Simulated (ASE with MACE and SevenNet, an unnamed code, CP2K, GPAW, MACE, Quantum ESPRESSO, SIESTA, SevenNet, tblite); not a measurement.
**Machine-learned potentials on amorphous polyisobutylene (as short chains C10H22) at 400 K (64 atoms): settings against a plane-wave reference**

Wanted: machine-learned potentials inputs and outputs for amorphous polyisobutylene (as short chains C10H22) at 400 K (64 atoms), checked against a plane-wave reference.

Program: ASE with MACE and SevenNet. Level of theory: the method is named at each step. Results are calculated unless marked as measured.

## Step 1: The structure

The cell holds 64 atoms: 20 C and 44 H. Cell: a = 8.318 Å, b = 8.318 Å, c = 8.318 Å, α = 90.0°, β = 90.0°, γ = 90.0°. 2 polyisobutylene chains of 2 units with methyl end groups placed at random, at 0.821 g/cm³; overlaps pushed apart, then 20 ps at 800 K with MMFF94 bonds, angles, torsions, charges and radii (Halgren, J. Comput. Chem. 17, 490 (1996)) in harmonic and 12-6 forms. Snapshot after 30 ps at 400 K and fixed volume. Then every atom was moved at random, 0.03 Å r.m.s. a Cartesian component (hydrogen 0.6 of that).

The yardstick, on the same geometry:

* method: Kohn-Sham DFT, PBE, PAW, plane waves (unnamed code); cutoff 420 eV, Γ point, fermi-dirac smearing of 0.05 eV; PAW set soft_2
* r.m.s. force component: 1.453 eV/Å
* longest force: 6.788 eV/Å
* pressure: 4.415 GPa
* gap (highest filled to lowest empty level): 5.391 eV
* SCF cycles: 8
* time: 4.1 s on 4 threads of Arm Neoverse V1, shared host
* CPU time: 13 s

## Step 2: MACE MPA-0 medium potential

Method: machine-learned interatomic potential MACE MPA-0 medium, trained on PBE(+U) plane-wave data.

Contents of run.py:

```python
import numpy as np
from ase.io import read
import mlip  # loads the published weights by name

atoms = read("structure.xyz")
atoms.calc = mlip.calc("mace-mpa-0-medium")
energy = atoms.get_potential_energy()
forces = atoms.get_forces()
print(f"energy {energy:.6f} eV")
print("forces (eV/A)")
for i, (a, f) in enumerate(zip(atoms, forces)):
    print(f"{i:4d} {a.symbol:2s} {f[0]:10.5f} {f[1]:10.5f} {f[2]:10.5f}")
stress = -atoms.get_stress(voigt=False) * 160.21766
print("stress (GPa, compression positive)")
for row in stress:
    print(" ".join(f"{x:10.4f}" for x in row))
```

Contents of structure.xyz:

```xyz
64
Lattice="8.31826 0.00000 0.00000 0.00000 8.31826 0.00000 0.00000 0.00000 8.31826" Properties=species:S:1:pos:R:3 pbc="T T T"
C 4.93772 1.38532 0.92383
C 5.12746 1.84000 2.32778
C 4.15955 1.53655 3.35284
C 4.63893 1.85006 4.81428
C 4.06339 0.06638 3.52070
C 2.69686 2.02092 3.00722
C 2.35315 3.52669 3.06187
C 2.00678 3.98012 4.51083
C 0.99536 3.66486 2.30932
C 3.44443 4.50800 2.47061
H 3.92980 1.57215 0.43538
H 5.58405 1.86387 0.16953
H 5.27228 0.40976 0.68884
H 6.15984 1.38299 2.58440
H 5.45728 2.86947 2.37012
H 3.89968 1.53738 5.48889
H 5.57681 1.53231 5.07214
H 4.70714 2.94050 4.90104
H 5.12521 7.99343 3.66087
H 3.57278 7.84129 4.35128
H 3.60122 7.88105 2.59189
H 1.97234 1.37310 3.56155
H 2.38892 1.79516 1.99688
H 1.73361 5.04868 4.46499
H 2.83994 3.86691 5.07447
H 1.14127 3.44775 4.93131
H 0.90544 4.71155 1.99114
H 0.99420 3.20519 1.34531
H 0.16720 3.39352 2.87920
H 4.11429 4.77352 3.16518
H 3.87415 4.02928 1.52923
H 2.95581 5.41061 2.13355
C 1.51767 7.45166 0.18525
C 1.16797 7.53152 7.12184
C 8.13260 8.13168 6.87463
C 8.10016 0.11171 5.41810
C 8.05341 1.16115 7.57536
C 6.96338 7.20237 7.39352
C 6.66392 5.85938 7.07892
C 7.68017 4.65889 7.26725
C 5.46676 5.34124 8.07437
C 6.08439 5.78102 5.67147
H 1.88816 0.04700 0.53986
H 0.71986 7.17516 0.79905
H 2.30607 6.57883 0.38106
H 1.93549 8.15356 6.72698
H 1.28925 6.56427 6.57941
H 7.93562 1.16822 5.24325
H 0.74099 0.09300 4.80870
H 7.28996 8.01539 4.90661
H 7.87265 1.01117 0.34978
H 7.23140 1.71797 7.08450
H 0.55657 1.75449 7.50033
H 7.06137 7.21276 0.18300
H 6.02941 7.77882 7.34519
H 7.92298 4.60765 0.02429
[... 4 atom lines left out ...]
H 5.33774 4.25704 8.03369
H 6.86747 5.95396 4.89189
H 5.35521 6.53674 5.50012
H 5.58396 4.75347 5.33666
```

Run with:

```console
$ OMP_NUM_THREADS=1 python run.py > output.txt
```

Log:

```text
energy -339.156427 eV
forces (eV/A)
   0 C    -1.39779    1.23507   -2.59716
   1 C     4.37100    0.30122   -0.84767
   2 C    -2.45434   -0.76568    2.72219
   3 C    -1.83771    3.36022   -2.36271
   4 C     0.79569   -4.21644   -1.74165
   5 C     0.32812    0.27170    0.66635
   6 C    -1.18798    0.43610    0.85602
   7 C    -2.02990    0.67320   -2.45813
   8 C     2.14332    1.86700   -1.10977
   9 C    -3.30382   -2.80644   -3.46577
  10 H     0.53026   -0.43134    0.85228
  11 H     0.16478    0.84185    0.52531
  12 H    -0.29216   -1.77108    0.45613
  13 H    -1.12817    0.14712    0.34653
  14 H    -0.30034    0.90021   -0.13311
  15 H    -1.10545   -0.58440    1.28971
  16 H     2.56484   -1.45543    0.38429
  17 H    -0.08483    0.27198    0.20529
  18 H    -0.87248    0.06037   -0.56943
  19 H    -0.48203    1.06990    0.15766
  20 H     0.79913    0.49140    0.93445
  21 H     0.26955    0.71919    0.24255
  22 H     0.70781   -0.73565   -0.79486
  23 H     0.06858   -0.03940    0.14183
[...]
56 H     0.80123    0.53957    0.73336
  57 H    -0.92387    0.92941    0.52516
  58 H    -0.04633    0.34207   -0.84352
  59 H    -2.40695    1.22627   -0.47530
  60 H    -0.29628   -0.05016   -0.70235
  61 H    -0.16016   -0.11011    0.33854
  62 H    -0.93520    0.79840   -0.08382
  63 H     1.02157    1.77658    1.04064
stress (GPa, compression positive)
    6.3066     0.0488     1.0794
    0.0488     6.0586     1.0967
    1.0794     1.0967     5.6294
```

Banners, paths, timers and routine set-up lines are dropped from the logs unmarked, and long logs keep their key lines alone; longer cuts are marked.

Numbers from this run, and their distance from the reference:

| Property | Result |
| --- | --- |
| r.m.s. force component | 1.462 eV/Å |
| r.m.s. difference of force components | 81.66 meV/Å |
| longest difference of force vectors | 438.5 meV/Å |
| force difference over r.m.s. force | 5.62 % |
| slope of forces against the reference's | 1.005 |
| correlation of force components | 0.9984 |
| pressure | 5.998 GPa |
| pressure difference | 1.583 GPa |

Length of the force difference by element (eV/Å):

```tsv
element	atoms	mean	most
C	20	0.19	0.44
H	44	0.083	0.20
```

Local excerpt of 9 atoms (numbers count through the whole input) about C39, which bears the longest force; x, y, z are measured from there.

```tsv
atom	x	y	z	distance (Å)	bonds	Fx	Fy	Fz (eV/Å)
C39	0.00	0.00	0.00	0.00	4	-2.73	-6.60	-0.83
C38	0.30	1.34	0.31	1.41	4	1.02	3.88	2.70
C42	-0.58	-0.08	-1.41	1.52	4	0.25	-2.41	-1.81
C40	1.02	-1.20	0.19	1.58	4	-0.02	0.57	-0.79
C41	-1.20	-0.52	1.00	1.64	4	3.61	-0.42	1.21
H54	0.40	1.35	1.42	2.00	1	0.46	0.08	-0.06
H55	-0.63	1.92	0.27	2.04	1	-0.09	0.25	-0.61
H63	-1.31	0.68	-1.58	2.16	1	-0.94	0.80	-0.08
H56	1.26	-1.25	1.26	2.18	1	0.66	-0.08	-0.48
```

Atoms are counted from 1 here, from 0 in the log.

Forces lie 5.6 % from the reference's.

## Step 3: MACE MP-0b2 small potential

Method: machine-learned interatomic potential MACE MP-0b2 small, trained on PBE(+U) plane-wave data.

Changes to run.py since step 2:

```diff
@@ -5,3 +5,3 @@
 atoms = read("structure.xyz")
-atoms.calc = mlip.calc("mace-mpa-0-medium")
+atoms.calc = mlip.calc("mace-mp-0b2-small")
 energy = atoms.get_potential_energy()
```

structure.xyz is that of step 2.

Log:

```text
energy -339.569252 eV
forces (eV/A)
   0 C    -1.35143    1.22820   -2.49389
   1 C     4.06499    0.10700   -0.77523
   2 C    -2.31857   -0.50469    2.41574
   3 C    -1.77527    3.33596   -2.26383
   4 C     0.70174   -4.11853   -1.82072
   5 C     0.44216    0.39882    0.77313
   6 C    -1.04259    0.30381    0.63225
   7 C    -2.06579    0.56722   -2.45004
   8 C     2.25880    1.81541   -1.06015
   9 C    -3.27958   -2.86955   -3.34816
  10 H     0.59493   -0.40838    0.78052
  11 H     0.16013    0.83336    0.52724
  12 H    -0.20744   -1.79199    0.41867
  13 H    -1.15044    0.14791    0.25198
  14 H    -0.29592    0.88066   -0.12444
  15 H    -1.09457   -0.60663    1.32782
  16 H     2.52733   -1.42730    0.46040
  17 H    -0.07282    0.18778    0.20338
  18 H    -0.95295    0.12837   -0.59257
  19 H    -0.45423    1.09389    0.19755
  20 H     0.82985    0.58075    0.95730
  21 H     0.15215    0.67176    0.23493
  22 H     0.61296   -0.72867   -0.85551
  23 H     0.05592   -0.02055    0.10218
[...]
56 H     0.78566    0.48050    0.79093
  57 H    -0.87656    0.81477    0.55784
  58 H    -0.08429    0.34802   -0.91613
  59 H    -2.47022    1.20709   -0.41884
  60 H    -0.34126   -0.05028   -0.64378
  61 H    -0.26198   -0.09900    0.41065
  62 H    -0.91251    0.83685   -0.04865
  63 H     0.95527    1.70073    1.01162
stress (GPa, compression positive)
    4.6831     0.0999     0.9984
    0.0999     4.0689     1.1022
    0.9984     1.1022     4.1810
```

Compared with the plane-wave run:

* r.m.s. force component: 1.414 eV/Å
* r.m.s. difference of force components: 105.2 meV/Å
* longest difference of force vectors: 706.6 meV/Å
* force difference over r.m.s. force: 7.243 %
* slope of forces against the reference's: 0.971
* correlation of force components: 0.9977
* pressure: 4.311 GPa
* pressure difference: -0.1044 GPa

Against the first run (5.6 %), the force difference from the reference is 7.2 %.

The difference per atom is largest on C (0.24 eV/Å on average, against 0.087 on H).

## Step 4: SevenNet 0 potential

Method: machine-learned interatomic potential SevenNet 0, trained on PBE(+U) plane-wave data.

Changes to run.py since step 3:

```diff
@@ -5,3 +5,3 @@
 atoms = read("structure.xyz")
-atoms.calc = mlip.calc("mace-mp-0b2-small")
+atoms.calc = mlip.calc("7net-0")
 energy = atoms.get_potential_energy()
```

structure.xyz is that of step 3.

Log:

```text
energy -339.381531 eV
forces (eV/A)
   0 C    -1.45244    1.25645   -2.32549
   1 C     4.38010    0.21681   -1.04589
   2 C    -2.75091   -0.71225    2.79531
   3 C    -1.75628    3.26711   -2.48215
   4 C     0.84030   -4.05070   -1.68570
   5 C     0.44938    0.23511    0.43295
   6 C    -0.93180    0.16060    0.81807
   7 C    -2.07285    0.72186   -2.26000
   8 C     2.31352    1.93232   -1.18781
   9 C    -3.28345   -2.76392   -3.36691
  10 H     0.53509   -0.41372    0.75889
  11 H     0.20472    0.95861    0.56824
  12 H    -0.23845   -1.81097    0.50663
  13 H    -1.25935    0.08597    0.30085
  14 H    -0.24894    0.94348   -0.19746
  15 H    -1.13235   -0.64972    1.22885
  16 H     2.54934   -1.47508    0.44195
  17 H    -0.04980    0.30270    0.20032
  18 H    -0.92998    0.15318   -0.58119
  19 H    -0.47484    1.01788    0.17794
  20 H     0.79203    0.64483    0.99466
  21 H     0.30322    0.78077    0.39113
  22 H     0.66942   -0.69743   -0.89850
  23 H     0.02211   -0.03095    0.12212
[...]
56 H     0.75190    0.56812    0.67428
  57 H    -0.83972    0.82692    0.61448
  58 H    -0.11592    0.34307   -0.89384
  59 H    -2.33197    1.17692   -0.50746
  60 H    -0.30272   -0.05813   -0.69951
  61 H    -0.18932   -0.13657    0.41610
  62 H    -0.92244    0.85571   -0.01791
  63 H     0.97811    1.76370    1.09751
stress (GPa, compression positive)
    4.4156     0.0335     0.9799
    0.0335     4.1540     1.0442
    0.9799     1.0442     3.9587
```

Against the reference:

| Quantity | Value |
| --- | --- |
| r.m.s. force component | 1.436 eV/Å |
| r.m.s. difference of force components | 113 meV/Å |
| longest difference of force vectors | 491.1 meV/Å |
| force difference over r.m.s. force | 7.775 % |
| slope of forces against the reference's | 0.9854 |
| correlation of force components | 0.997 |
| pressure | 4.176 GPa |
| pressure difference | -0.2393 GPa |

Against the first run (5.6 %), the force difference from the reference is 7.8 %.

## Step 5: All runs compared

Differences are against the plane-wave reference, forces as r.m.s. over components; share is that over the reference's r.m.s. force, slope the least-squares factor from reference forces to these. Total energies of different programs have different zeros and aren't compared.

```tsv
run	Δ force, r.m.s. (meV/Å)	share (%)	slope	Δ pressure (GPa)	cores	CPU time	memory (GiB)
reference	-	-	-	-	4	13 s	0.54
MACE MPA-0 medium potential	81.7	5.62	1.005	1.58	1	-	-
MACE MP-0b2 small potential	105	7.24	0.971	-0.104	1	-	-
SevenNet 0 potential	113	7.78	0.985	-0.239	1	-	-
```

CPU time is summed over cores on a shared host, where runs went side by side, so it is rough.

## Step 6: Summary of results

| Item | Value |
| --- | --- |
| nearest in forces | MACE MPA-0 medium potential, 5.6 % |

**Reading.** Machine-learned potentials differ by 5.6 % (MACE MPA-0 medium potential) to 7.8 % (SevenNet 0 potential); they were trained on other programs' data. Machine-learned potentials mimic data converged in k, so the reference's own k-point error enters their differences. The network of contacts between molecules at the start is that of the classical potential that made the cell, and needn't be the one that DFT or experiment would give. The reference's PBE has no dispersion term, which matters for the binding between molecules or layers. The electronic-structure runs sample only Γ, in a cell whose shortest periodic width is 8 Å.

[Also dropped from logs without a mark: logging warnings of Python, and SIESTA's first energy breakdown and zero terms.]

[Logs are printed without paths, hosts, clocks, repeated set-up lines and the standing remarks that a program may print on its own settings, such as how far it seeks lower states.]

[Hosts, paths, dates, database ids (printed as entryN), source tags and the programs' standing remarks are cut or masked in the printed files.]

[The MMFF94 radii named for the starting cell were scaled by 0.96; in molecules described by MMFF94, hydrogen bound to N, O or S took a small fixed 12-6 site in their place.]

[This study's Quantum ESPRESSO runs used version 7.5.]
